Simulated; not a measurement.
# Optical response of ZnH2S2 (model structure)

Wanted: where ZnH2S2 (model structure) starts to absorb, how strongly, and its refractive index. The structure is a model built here, which may or may not match a known phase. It was built so: All Mg replaced by Zn and O replaced by S in the C2/m structure of MgH2O2.

Calculated with an electronic-structure code; DFT, PBE, plane-wave PAW, default files, scalar-relativistic, independent-particle optical response without local fields.

## Step 1: Set-up

Symmetry: C2/m, No. 12, monoclinic system. The conventional cell has a = 6.317 Å, b = 3.647 Å, c = 5.537 Å, α = 90.00°, β = 90.00°, γ = 90.00°. Nearest to Zn lie 6 S at 2.43 Å. Nearest to S lie 1 H at 1.11 Å and 3 Zn at 2.43 Å. Nearest to H lie 1 S at 1.11 Å. All Mg replaced by Zn and O replaced by S in the C2/m structure of MgH2O2. Farther neighbours and most contacts between anions are not listed.

## Step 2: Relaxation

Spectra hang on bond lengths, so the cell is first brought to its minimum.

This step: DFT, PBE, plane-wave PAW, default files, scalar-relativistic, relaxation.

input.yaml reads:

```yaml
crystal:
  lattice:
    - [3.15837862, -1.82349075, 0.0]
    - [3.15837862, 1.82349075, 0.0]
    - [0.0, 0.0, 5.53650716]
  atoms:
    - { symbol: Zn, position: [0.0, 0.0, 0.0] }
    - { symbol: S, position: [0.6667, 0.6667, 0.2187] }
    - { symbol: S, position: [0.3333, 0.3333, 0.7813] }
    - { symbol: H, position: [0.6384, 0.6384, 0.4161] }
    - { symbol: H, position: [0.3616, 0.3616, 0.5839] }
kpoints:
  mp_grid: { grid: [7, 7, 4] }
scf:
  occupations: { method: fermi_dirac, width: 0.05 }
hamiltonian:
  xc: pbe
  pseudopotentials: { kind: paw }
output:
  forces: true
  stress: true
relax:
  f_tol: 0.02
  max_steps: 50
  cell: {}
```

Launch:

```sh
dft run input.yaml --threads 2 --pin off --max-ram 5120MiB --backend cpu --events-out ev --progress --plain --runs-dir out
```

Numbers of over 12 decimals in the logs are rounded to 6 here.

The log of the run:

```text
Engine: dft, x86_64-unknown-linux-gnu
Pseudopotentials: kind: paw
Pseudopotential: Zn, paw, valence charge 12, recommended cutoff 420 eV (normal), Zn.paw
Pseudopotential: S, paw, valence charge 6, recommended cutoff 420 eV (normal), S.paw
Pseudopotential: H, paw, valence charge 1, recommended cutoff 420 eV (normal), H.paw
Functional definition: PBE
  parameter kappa = 0.804
  parameter beta = 0.066725
  exchange = pbe_x(kappa = kappa, mu = beta*pi^2/3)
  correlation = pbe_c(beta = beta)
Crystal: 5 atoms, lattice volume = 63.773 Å³
Basis set: ecut = 420 eV, 1231 PW (Γ), exchange–correlation on 50×50×80 points (8 copies of the dense FFT grid, shifted against one another)
Bands: 18, of which v1, the nominal top of the filled ones, is band 13 counted from 1 (12 counted from 0)
Symmetry: 4 space group operations
Space group: C2/m (ITA 12), of the structure as read, at distance tolerance 4.0e-5 Å
k-points: 60 of 196
Non-local potential: Zn, projectors of the file, l = 0: 2, l = 1: 2, l = 2: 3, l = 3: 1
Non-local potential: S, projectors of the file, l = 0: 2, l = 1: 2, l = 2: 2
Non-local potential: H, projectors of the file, l = 0: 2, l = 1: 1
PAW form: soft (Blöchl's): semilocal exchange-correlation on the pseudo side does not see the compensation charge
PAW one-centre angular grid: Zn, 590 points (default); XC on 64 Gauss nodes
PAW one-centre angular grid: S, 110 points (default); XC on 64 Gauss nodes
PAW one-centre angular grid: H, 110 points (default); XC on 64 Gauss nodes
Initial density: superposition of atomic densities (neutral atoms: chi_scale 0, normalization atom), corrected by the library's trained network
Initial wavefunctions: pseudopotential atomic-orbital guess
Functional: x = pbe(κ = 0.804, μ = 0.219515), c = pbe(β = 0.066725)
SCF iter   1: F=—  HF=-5153.454592 eV  |F-HF|=—  |Δ(HF+E_count)|=         —  Δρ=3.54e-3  dr2=4.21e-3  ethr=1.77e-3  ⟨swp⟩=5.9  Hψ=6148  notcnv=0
preconditioner: auto → Resta (q_TF=auto, 2.349 Å⁻¹)  ε∞=4.8  [insulator: Δε(μ)=2.882 eV  Ē_g=12.184 eV  σ=0.050 eV  W_gap=1.00  n_scr=22 (ndim 8)  ℏωp=23.7 eV  f_vac=0.027  D(μ)=0.00/eV (n_scr^D=0)  ε∞_Penn≈4.8]
SCF iter   2: F=—  HF=-5153.449736 eV  |F-HF|=—  |Δ(HF+E_count)|=   4.86e-3  Δρ=1.34e-3  dr2=5.92e-4  ethr=1.62e-5  ⟨swp⟩=2.0  Hψ=2390  notcnv=0  defer=5
SCF iter   3: F=—  HF=-5153.448841 eV  |F-HF|=—  |Δ(HF+E_count)|=   8.95e-4  Δρ=9.14e-4  dr2=3.32e-4  ethr=2.28e-6  ⟨swp⟩=2.0  Hψ=1624  notcnv=0  defer=5
SCF iter   4: F=—  HF=-5153.449010 eV  |F-HF|=—  |Δ(HF+E_count)|=   1.69e-4  Δρ=1.56e-4  dr2=1.26e-5  ethr=1.28e-6  ⟨swp⟩=2.0  Hψ=1645  notcnv=0  defer=5
SCF iter   5: F=—  HF=-5153.449056 eV  |F-HF|=—  |Δ(HF+E_count)|=   4.55e-5  Δρ=5.30e-5  dr2=1.94e-6  ethr=4.84e-8  ⟨swp⟩=2.0  Hψ=1665  notcnv=0  defer=5
SCF iter   6: F=—  HF=-5153.449058 eV  |F-HF|=—  |Δ(HF+E_count)|=   1.93e-6  Δρ=1.46e-5  dr2=1.63e-7  ethr=7.46e-9  ⟨swp⟩=2.1  Hψ=1760  notcnv=0  defer=5
SCF iter   7: F=-5153.449058 eV  HF=-5153.449058 eV  |F-HF|=5.43e-9  |Δ(HF+E_count)|=   1.06e-7  Δρ=6.52e-6  dr2=2.12e-8  ethr=3.85e-10  ⟨swp⟩=5.0  Hψ=3825  notcnv=0
SCF 1 converged in 7 iterations: F = -5153.449058 eV  dr2 = 2.12e-8
  greatest PAW one-centre occupation: 0.989 electrons in one spin orbital (limit 2), on the Zn atom at site 0 (counted from 0), in its partial waves of l = 2
relax step   1: F+E_penalty+E_count = -5153.44905771 eV  Δ(F+E_penalty+E_count) = +0.000e0 eV  max|allowed force component| = 1.161e1 eV/Å  Δτ_max = 0.0000 Å  P = +31.482 GPa  Ω = 63.773 Å³  (7 SCF iters, dr2 threshold 1.00e-7 eV, accepted)
Crystal: 5 atoms, lattice volume = 71.265 Å³
Basis set: ecut = 420 eV, 1407 PW (Γ), exchange–correlation on 50×50×80 points (8 copies of the dense FFT grid, shifted against one another)
Initial density: handed on by an earlier stage of this run
Initial wavefunctions: those handed on with the density
iter 1 solved again at ethr=1.12e-3 eV; its pass at ethr=3.10e-3 eV (dr2=2.91e-1 eV) is discarded
SCF iter   1: F=—  HF=-5155.725150 eV  |F-HF|=—  |Δ(HF+E_count)|=         —  Δρ=2.45e-2  dr2=2.92e-1  ethr=1.12e-3  ⟨swp⟩=1.0  Hψ=8148  notcnv=0
preconditioner: auto → Resta (q_TF=auto, 2.306 Å⁻¹)  ε∞=4.7  [insulator: Δε(μ)=2.803 eV  Ē_g=11.586 eV  σ=0.050 eV  W_gap=1.00  n_scr=22 (ndim 8)  ℏωp=22.4 eV  f_vac=0.065  D(μ)=0.00/eV (n_scr^D=0)  ε∞_Penn≈4.7]
SCF iter   2: F=—  HF=-5155.651561 eV  |F-HF|=—  |Δ(HF+E_count)|=   7.36e-2  Δρ=1.22e-2  dr2=6.86e-2  ethr=1.12e-3  ⟨swp⟩=2.2  Hψ=1527  notcnv=0
SCF iter   3: F=—  HF=-5155.637140 eV  |F-HF|=—  |Δ(HF+E_count)|=   1.44e-2  Δρ=1.43e-3  dr2=3.21e-3  ethr=2.64e-4  ⟨swp⟩=2.0  Hψ=2142  notcnv=0  defer=1
SCF iter   4: F=—  HF=-5155.638020 eV  |F-HF|=—  |Δ(HF+E_count)|=   8.80e-4  Δρ=1.42e-3  dr2=1.01e-3  ethr=1.24e-5  ⟨swp⟩=2.0  Hψ=2087  notcnv=0  defer=4
SCF iter   5: F=—  HF=-5155.637648 eV  |F-HF|=—  |Δ(HF+E_count)|=   3.73e-4  Δρ=4.16e-4  dr2=1.41e-4  ethr=3.89e-6  ⟨swp⟩=2.0  Hψ=1931  notcnv=0  defer=5
SCF iter   6: F=—  HF=-5155.637663 eV  |F-HF|=—  |Δ(HF+E_count)|=   1.55e-5  Δρ=1.53e-4  dr2=2.34e-5  ethr=5.44e-7  ⟨swp⟩=2.0  Hψ=1899  notcnv=0  defer=6
SCF iter   7: F=—  HF=-5155.637692 eV  |F-HF|=—  |Δ(HF+E_count)|=   2.84e-5  Δρ=4.04e-5  dr2=1.84e-6  ethr=9.00e-8  ⟨swp⟩=2.2  Hψ=1722  notcnv=0  defer=6
SCF iter   8: F=-5155.637697 eV  HF=-5155.637696 eV  |F-HF|=1.67e-7  |Δ(HF+E_count)|=   4.78e-6  Δρ=1.02e-5  dr2=1.22e-7  ethr=1.92e-9  ⟨swp⟩=5.0  Hψ=4363  notcnv=0
SCF 2 converged in 8 iterations: F = -5155.637697 eV  dr2 = 1.22e-7
relax step   2: F+E_penalty+E_count = -5155.63769659 eV  Δ(F+E_penalty+E_count) = -2.189e0 eV  max|allowed force component| = 3.978e0 eV/Å  Δτ_max = 0.0876 Å  P = +11.580 GPa  Ω = 71.265 Å³  energy of the carried Pulay correction = -6.812e-3 eV  (8 SCF iters, dr2 threshold 5.00e-7 eV, accepted)
Crystal: 5 atoms, lattice volume = 76.919 Å³
Basis set: ecut = 420 eV, 1517 PW (Γ), exchange–correlation on 50×50×80 points (8 copies of the dense FFT grid, shifted against one another)
iter 1 solved again at ethr=8.67e-4 eV; its pass at ethr=3.10e-3 eV (dr2=2.25e-1 eV) is discarded
SCF iter   1: F=—  HF=-5156.147136 eV  |F-HF|=—  |Δ(HF+E_count)|=         —  Δρ=2.22e-2  dr2=2.26e-1  ethr=8.67e-4  ⟨swp⟩=1.0  Hψ=8018  notcnv=0
preconditioner: auto → Resta (q_TF=auto, 2.277 Å⁻¹)  ε∞=4.8  [insulator: Δε(μ)=2.233 eV  Ē_g=11.033 eV  σ=0.050 eV  W_gap=1.00  n_scr=22 (ndim 8)  ℏωp=21.6 eV  f_vac=0.062  D(μ)=0.00/eV (n_scr^D=0)  ε∞_Penn≈4.8]
SCF iter   2: F=—  HF=-5156.109565 eV  |F-HF|=—  |Δ(HF+E_count)|=   3.76e-2  Δρ=1.20e-2  dr2=6.46e-2  ethr=8.67e-4  ⟨swp⟩=2.0  Hψ=1302  notcnv=0
SCF iter   3: F=—  HF=-5156.104059 eV  |F-HF|=—  |Δ(HF+E_count)|=   5.51e-3  Δρ=1.26e-3  dr2=2.30e-3  ethr=2.48e-4  ⟨swp⟩=2.1  Hψ=2171  notcnv=0  defer=1
SCF iter   4: F=—  HF=-5156.104759 eV  |F-HF|=—  |Δ(HF+E_count)|=   7.01e-4  Δρ=1.58e-3  dr2=1.19e-3  ethr=8.84e-6  ⟨swp⟩=2.9  Hψ=2234  notcnv=0  defer=1
SCF iter   5: F=—  HF=-5156.104224 eV  |F-HF|=—  |Δ(HF+E_count)|=   5.36e-4  Δρ=3.44e-4  dr2=1.17e-4  ethr=4.59e-6  ⟨swp⟩=2.1  Hψ=1945  notcnv=0  defer=1
SCF iter   6: F=—  HF=-5156.104308 eV  |F-HF|=—  |Δ(HF+E_count)|=   8.38e-5  Δρ=1.85e-4  dr2=4.38e-5  ethr=4.49e-7  ⟨swp⟩=2.0  Hψ=2112  notcnv=0  defer=1
SCF iter   7: F=—  HF=-5156.104314 eV  |F-HF|=—  |Δ(HF+E_count)|=   6.28e-6  Δρ=3.63e-5  dr2=1.85e-6  ethr=1.68e-7  ⟨swp⟩=2.5  Hψ=1662  notcnv=0  defer=1
SCF iter   8: F=-5156.104317 eV  HF=-5156.104317 eV  |F-HF|=8.82e-8  |Δ(HF+E_count)|=   2.48e-6  Δρ=5.87e-6  dr2=4.93e-8  ethr=1.92e-9  ⟨swp⟩=5.0  Hψ=4427  notcnv=0
SCF 3 converged in 8 iterations: F = -5156.104317 eV  dr2 = 4.93e-8
relax step   3: F+E_penalty+E_count = -5156.10431660 eV  Δ(F+E_penalty+E_count) = -4.666e-1 eV  max|allowed force component| = 2.829e-1 eV/Å  Δτ_max = 0.1965 Å  P = +0.854 GPa  Ω = 76.919 Å³  energy of the carried Pulay correction = -1.147e-2 eV  (8 SCF iters, dr2 threshold 5.00e-7 eV, accepted)
[... from here on, the SCF cycles and remarks between the steps are left out ...]
relax step   4: F+E_penalty+E_count = -5156.15192832 eV  Δ(F+E_penalty+E_count) = -4.761e-2 eV  max|allowed force component| = 1.462e-1 eV/Å  Δτ_max = 0.1077 Å  P = -0.245 GPa  Ω = 80.391 Å³  energy of the carried Pulay correction = -1.416e-2 eV  (7 SCF iters, dr2 threshold 5.00e-7 eV, accepted)
relax step   5: F+E_penalty+E_count = -5156.15691063 eV  Δ(F+E_penalty+E_count) = -4.982e-3 eV  max|allowed force component| = 6.643e-2 eV/Å  Δτ_max = 0.0192 Å  P = +0.156 GPa  Ω = 80.598 Å³  energy of the carried Pulay correction = -1.431e-2 eV  (6 SCF iters, dr2 threshold 5.00e-7 eV, accepted)
relax step   6: F+E_penalty+E_count = -5156.15747652 eV  Δ(F+E_penalty+E_count) = -5.659e-4 eV  max|allowed force component| = 2.856e-2 eV/Å  Δτ_max = 0.0018 Å  P = +0.064 GPa  Ω = 80.716 Å³  energy of the carried Pulay correction = -1.440e-2 eV  (4 SCF iters, dr2 threshold 5.00e-7 eV, accepted)
relax step   7: F+E_penalty+E_count = -5156.15788663 eV  Δ(F+E_penalty+E_count) = -4.101e-4 eV  max|allowed force component| = 2.624e-3 eV/Å  Δτ_max = 0.0082 Å  P = -0.000 GPa  Ω = 80.926 Å³  energy of the carried Pulay correction = -1.456e-2 eV  (6 SCF iters, dr2 threshold 2.35e-7 eV, accepted)
relax step   8: F+E_penalty+E_count = -5156.17575710 eV  Δ(F+E_penalty+E_count) = -1.787e-2 eV  max|allowed force component| = 4.728e-3 eV/Å  Δτ_max = 0.0000 Å  P = +0.125 GPa  Ω = 80.926 Å³  stress off target by 1.74e-1 GPa  SCF on the basis re-selected at this cell (its energy is not comparable with the rows above)  (8 SCF iters)
relax step   9: F+E_penalty+E_count = -5156.17597841 eV  Δ(F+E_penalty+E_count) = -2.213e-4 eV  max|allowed force component| = 1.623e-2 eV/Å  Δτ_max = 0.0157 Å  P = +0.008 GPa  Ω = 81.637 Å³  energy of the carried Pulay correction = -3.638e-4 eV  (6 SCF iters, dr2 threshold 7.57e-8 eV, accepted)
relax step  10: F+E_penalty+E_count = -5156.17600304 eV  Δ(F+E_penalty+E_count) = -2.463e-5 eV  max|allowed force component| = 7.758e-3 eV/Å  Δτ_max = 0.0217 Å  P = -0.021 GPa  Ω = 82.427 Å³  energy of the carried Pulay correction = -7.593e-4 eV  (9 SCF iters, accepted)
relax step  11: F+E_penalty+E_count = -5156.17593179 eV  Δ(F+E_penalty+E_count) = +7.125e-5 eV  max|allowed force component| = 3.039e-3 eV/Å  Δτ_max = 0.0120 Å  P = -0.002 GPa  Ω = 82.791 Å³  energy of the carried Pulay correction = -9.368e-4 eV  (8 SCF iters, accepted)
iter 1 solved again at ethr=2.41e-7 eV; its pass at ethr=3.10e-3 eV (dr2=6.25e-5 eV) is discarded
SCF iter   1: F=—  HF=-5156.174820 eV  |F-HF|=—  |Δ(HF+E_count)|=         —  Δρ=2.49e-4  dr2=1.48e-6  ethr=2.41e-7  ⟨swp⟩=3.3  Hψ=8843  notcnv=0
preconditioner: auto → Resta (q_TF=auto, 2.249 Å⁻¹)  ε∞=4.6  [insulator: Δε(μ)=2.232 eV  Ē_g=10.990 eV  σ=0.050 eV  W_gap=1.00  n_scr=22 (ndim 8)  ℏωp=20.8 eV  f_vac=0.087  D(μ)=0.00/eV (n_scr^D=0)  ε∞_Penn≈4.6]
SCF iter   2: F=—  HF=-5156.176306 eV  |F-HF|=—  |Δ(HF+E_count)|=   1.49e-3  Δρ=1.30e-4  dr2=8.46e-7  ethr=5.70e-9  ⟨swp⟩=2.0  Hψ=1860  notcnv=0
SCF iter   3: F=—  HF=-5156.176831 eV  |F-HF|=—  |Δ(HF+E_count)|=   5.25e-4  Δρ=3.88e-5  dr2=5.51e-8  ethr=3.26e-9  ⟨swp⟩=2.0  Hψ=1799  notcnv=0
SCF iter   4: F=—  HF=-5156.176886 eV  |F-HF|=—  |Δ(HF+E_count)|=   5.43e-5  Δρ=2.39e-6  dr2=2.82e-9  ethr=2.12e-10  ⟨swp⟩=2.0  Hψ=1844  notcnv=0
SCF iter   5: F=—  HF=-5156.176886 eV  |F-HF|=—  |Δ(HF+E_count)|=   7.33e-9  Δρ=1.29e-6  dr2=6.81e-10  ethr=1.08e-11  ⟨swp⟩=2.1  Hψ=1730  notcnv=0
SCF iter   6: F=—  HF=-5156.176886 eV  |F-HF|=—  |Δ(HF+E_count)|=   2.52e-8  Δρ=4.85e-7  dr2=1.35e-10  ethr=2.62e-12  ⟨swp⟩=2.0  Hψ=1772  notcnv=0
SCF iter   7: F=-5156.176886 eV  HF=-5156.176886 eV  |F-HF|=3.64e-12  |Δ(HF+E_count)|=   6.68e-9  Δρ=8.00e-8  dr2=9.38e-12  ethr=1.00e-12  ⟨swp⟩=4.9  Hψ=3785  notcnv=0
SCF 12 converged in 7 iterations: F = -5156.176886 eV  dr2 = 9.38e-12
relax step  12: F+E_penalty+E_count = -5156.17688569 eV  Δ(F+E_penalty+E_count) = -9.539e-4 eV  max|allowed force component| = 3.037e-3 eV/Å  Δτ_max = 0.0000 Å  P = -0.001 GPa  Ω = 82.791 Å³  stress off target by 1.57e-2 GPa  SCF on the basis re-selected at this cell (its energy is not comparable with the rows above)  (7 SCF iters)
basis re-selected at this cell: Δ(F+E_penalty+E_count) = -9.539e-4 eV, ΔP = +0.001 GPa vs the last step (what re-selecting the basis moved, of the pressure what is left beyond the Pulay correction that the steps carried, after the strain that the cell walked since its last selection, with what the two solves' SCF thresholds leave and, on support functions, any second-order correction that the steps lacked; it is no m [...]
SCF converged after 7 iterations
Free energy (F): -5156.176886 eV
Harris-Foulkes:  -5156.176886 eV  (|F-HF|=3.64e-12)
Internal energy: -5156.176886 eV  (E = F + TS)
E sigma→0 (E₀):  -5156.176886 eV
Fermi energy:    4.283456 eV
--- Per-component energies (eV) ---
  E_band       = -63.173704
  E_kinetic    = 370.297088
  E_local      = -2817.588171  (includes V_loc(G=0)·N_el)
  E_nonlocal   = 677.555348
  E_hartree    = 1184.090085
  E_xc         = -347.451375
  E_vxc        = -247.487159  (∫ρ·V_xc dr)
  E_paw        = -3033.092748  (= ΣΔE_a)
  E_vpaw       = -414.128386  (= ΣTr[D̂ρ^β])
  E_aug_tail   = -0.002644  (compensation charges beyond the density's cutoff)
  E_ewald      = -1189.984470
  E_smearing   = -0.000000  (= −TS)
  E_closure    = 0.000000  (closes the sum)
  Σ components = -5156.176886   (vs F -5156.176886, Δ=0.00e0)
--- Forces (eV/Å), atoms counted from 1 ---
  atom   1  Zn     0.00000000     0.00000000     0.00000000
  atom   2  S     -0.00303714     0.00000000     0.00227106
  atom   3  S      0.00303714     0.00000000    -0.00227106
  atom   4  H      0.00012847     0.00000000    -0.00051635
  atom   5  H     -0.00012847     0.00000000     0.00051635
  max |Σ_I F_I| component: 4.34e-19 eV/Å
--- Stress (GPa, compression-positive) ---
       -0.007995       0.000000      -0.004240
        0.000000      -0.008488       0.000000
       -0.004240       0.000000       0.014944
  P = ⅓ Tr σ = -0.0005 GPa (-0.005 kbar)
--- Relaxed structure (10 steps of the walk, 10 accepted, 2 SCFs on fresh bases) ---
  F+E_penalty+E_count = -5156.17688569 eV   max|allowed force component| = 3.037e-3 eV/Å   (the final SCF, on the basis selected at the relaxed cell)
  cell:  # Å, volume = 82.7913 Å³
    - [3.383359, -1.949283, -0.00453884]
    - [3.383359, 1.949283, -0.00453884]
    - [-0.0079564, 0, 6.276715]
  atoms:
    - { symbol: Zn, position: [0, 0, 0] }
    - { symbol: S, position: [0.667153, 0.667153, 0.191031] }
    - { symbol: S, position: [0.332847, 0.332847, 0.808969] }
    - { symbol: H, position: [0.666806, 0.666806, 0.407189] }
    - { symbol: H, position: [0.333194, 0.333194, 0.592811] }
```

Wall time 15 s (2 threads of Intel Xeon Platinum 8559C (Emerald Rapids), shared host); peak memory 0.46 GiB.

Step by step:

| step | energy less that of the first step (eV) | largest force component (eV/Å) | pressure (GPa) | volume (Å³) |
| --- | --- | --- | --- | --- |
| 1 | 0.0000 | 11.6089 | 31.48 | 63.77 |
| 2 | -2.1886 | 3.9779 | 11.58 | 71.27 |
| 3 | -2.6553 | 0.2829 | 0.85 | 76.92 |
| 4 | -2.7029 | 0.1462 | -0.24 | 80.39 |
| 5 | -2.7079 | 0.0664 | 0.16 | 80.60 |
| 6 | -2.7084 | 0.0286 | 0.06 | 80.72 |
| 7 | -2.7088 | 0.0026 | 0.00 | 80.93 |
| 8* | -2.7267 | 0.0047 | 0.13 | 80.93 |
| 9 | -2.7269 | 0.0162 | 0.01 | 81.64 |
| 10 | -2.7269 | 0.0078 | -0.02 | 82.43 |
| 11 | -2.7269 | 0.0030 | 0.00 | 82.79 |
| 12* | -2.7278 | 0.0030 | 0.00 | 82.79 |

Relaxation steps marked * repeat the geometry before them on a plane-wave basis chosen anew for their cell, so energy and pressure can jump there.

The run keeps the 4 symmetry operations that it works with, so distortions that break them were not tested.

| cell as run | before | after | change |
| --- | --- | --- | --- |
| a (Å) | 3.647 | 3.905 | +7.1 % |
| b (Å) | 3.647 | 3.905 | +7.1 % |
| c (Å) | 5.537 | 6.277 | +13.4 % |
| α (°) | 90.00 | 90.13 | +0.1 % |
| β (°) | 90.00 | 90.13 | +0.1 % |
| γ (°) | 60.00 | 59.90 | -0.2 % |
| volume (Å³/atom) | 12.75 | 16.56 | +29.8 % |

The atoms that moved most (Å, as changes of fractional coordinates times the final cell):

```
atom      dx     dy      dz  length
  H5  -0.192  0.000   0.056   0.200
  H4   0.192  0.000  -0.056   0.200
  S3  -0.003  0.000   0.174   0.174
  S2   0.003  0.000  -0.174   0.174
```

The relaxation ends with a largest force component of 0.0030 eV/Å and a pressure of 0.00 GPa.

[end of part 1 of 3]

[Logs are printed without paths, hosts, clocks, repeated set-up lines and the standing remarks that a program may print on its own settings, such as how far it seeks lower states.]

[Hosts, paths, dates, database ids (printed as entryN), source tags and the programs' standing remarks are cut or masked in the printed files.]
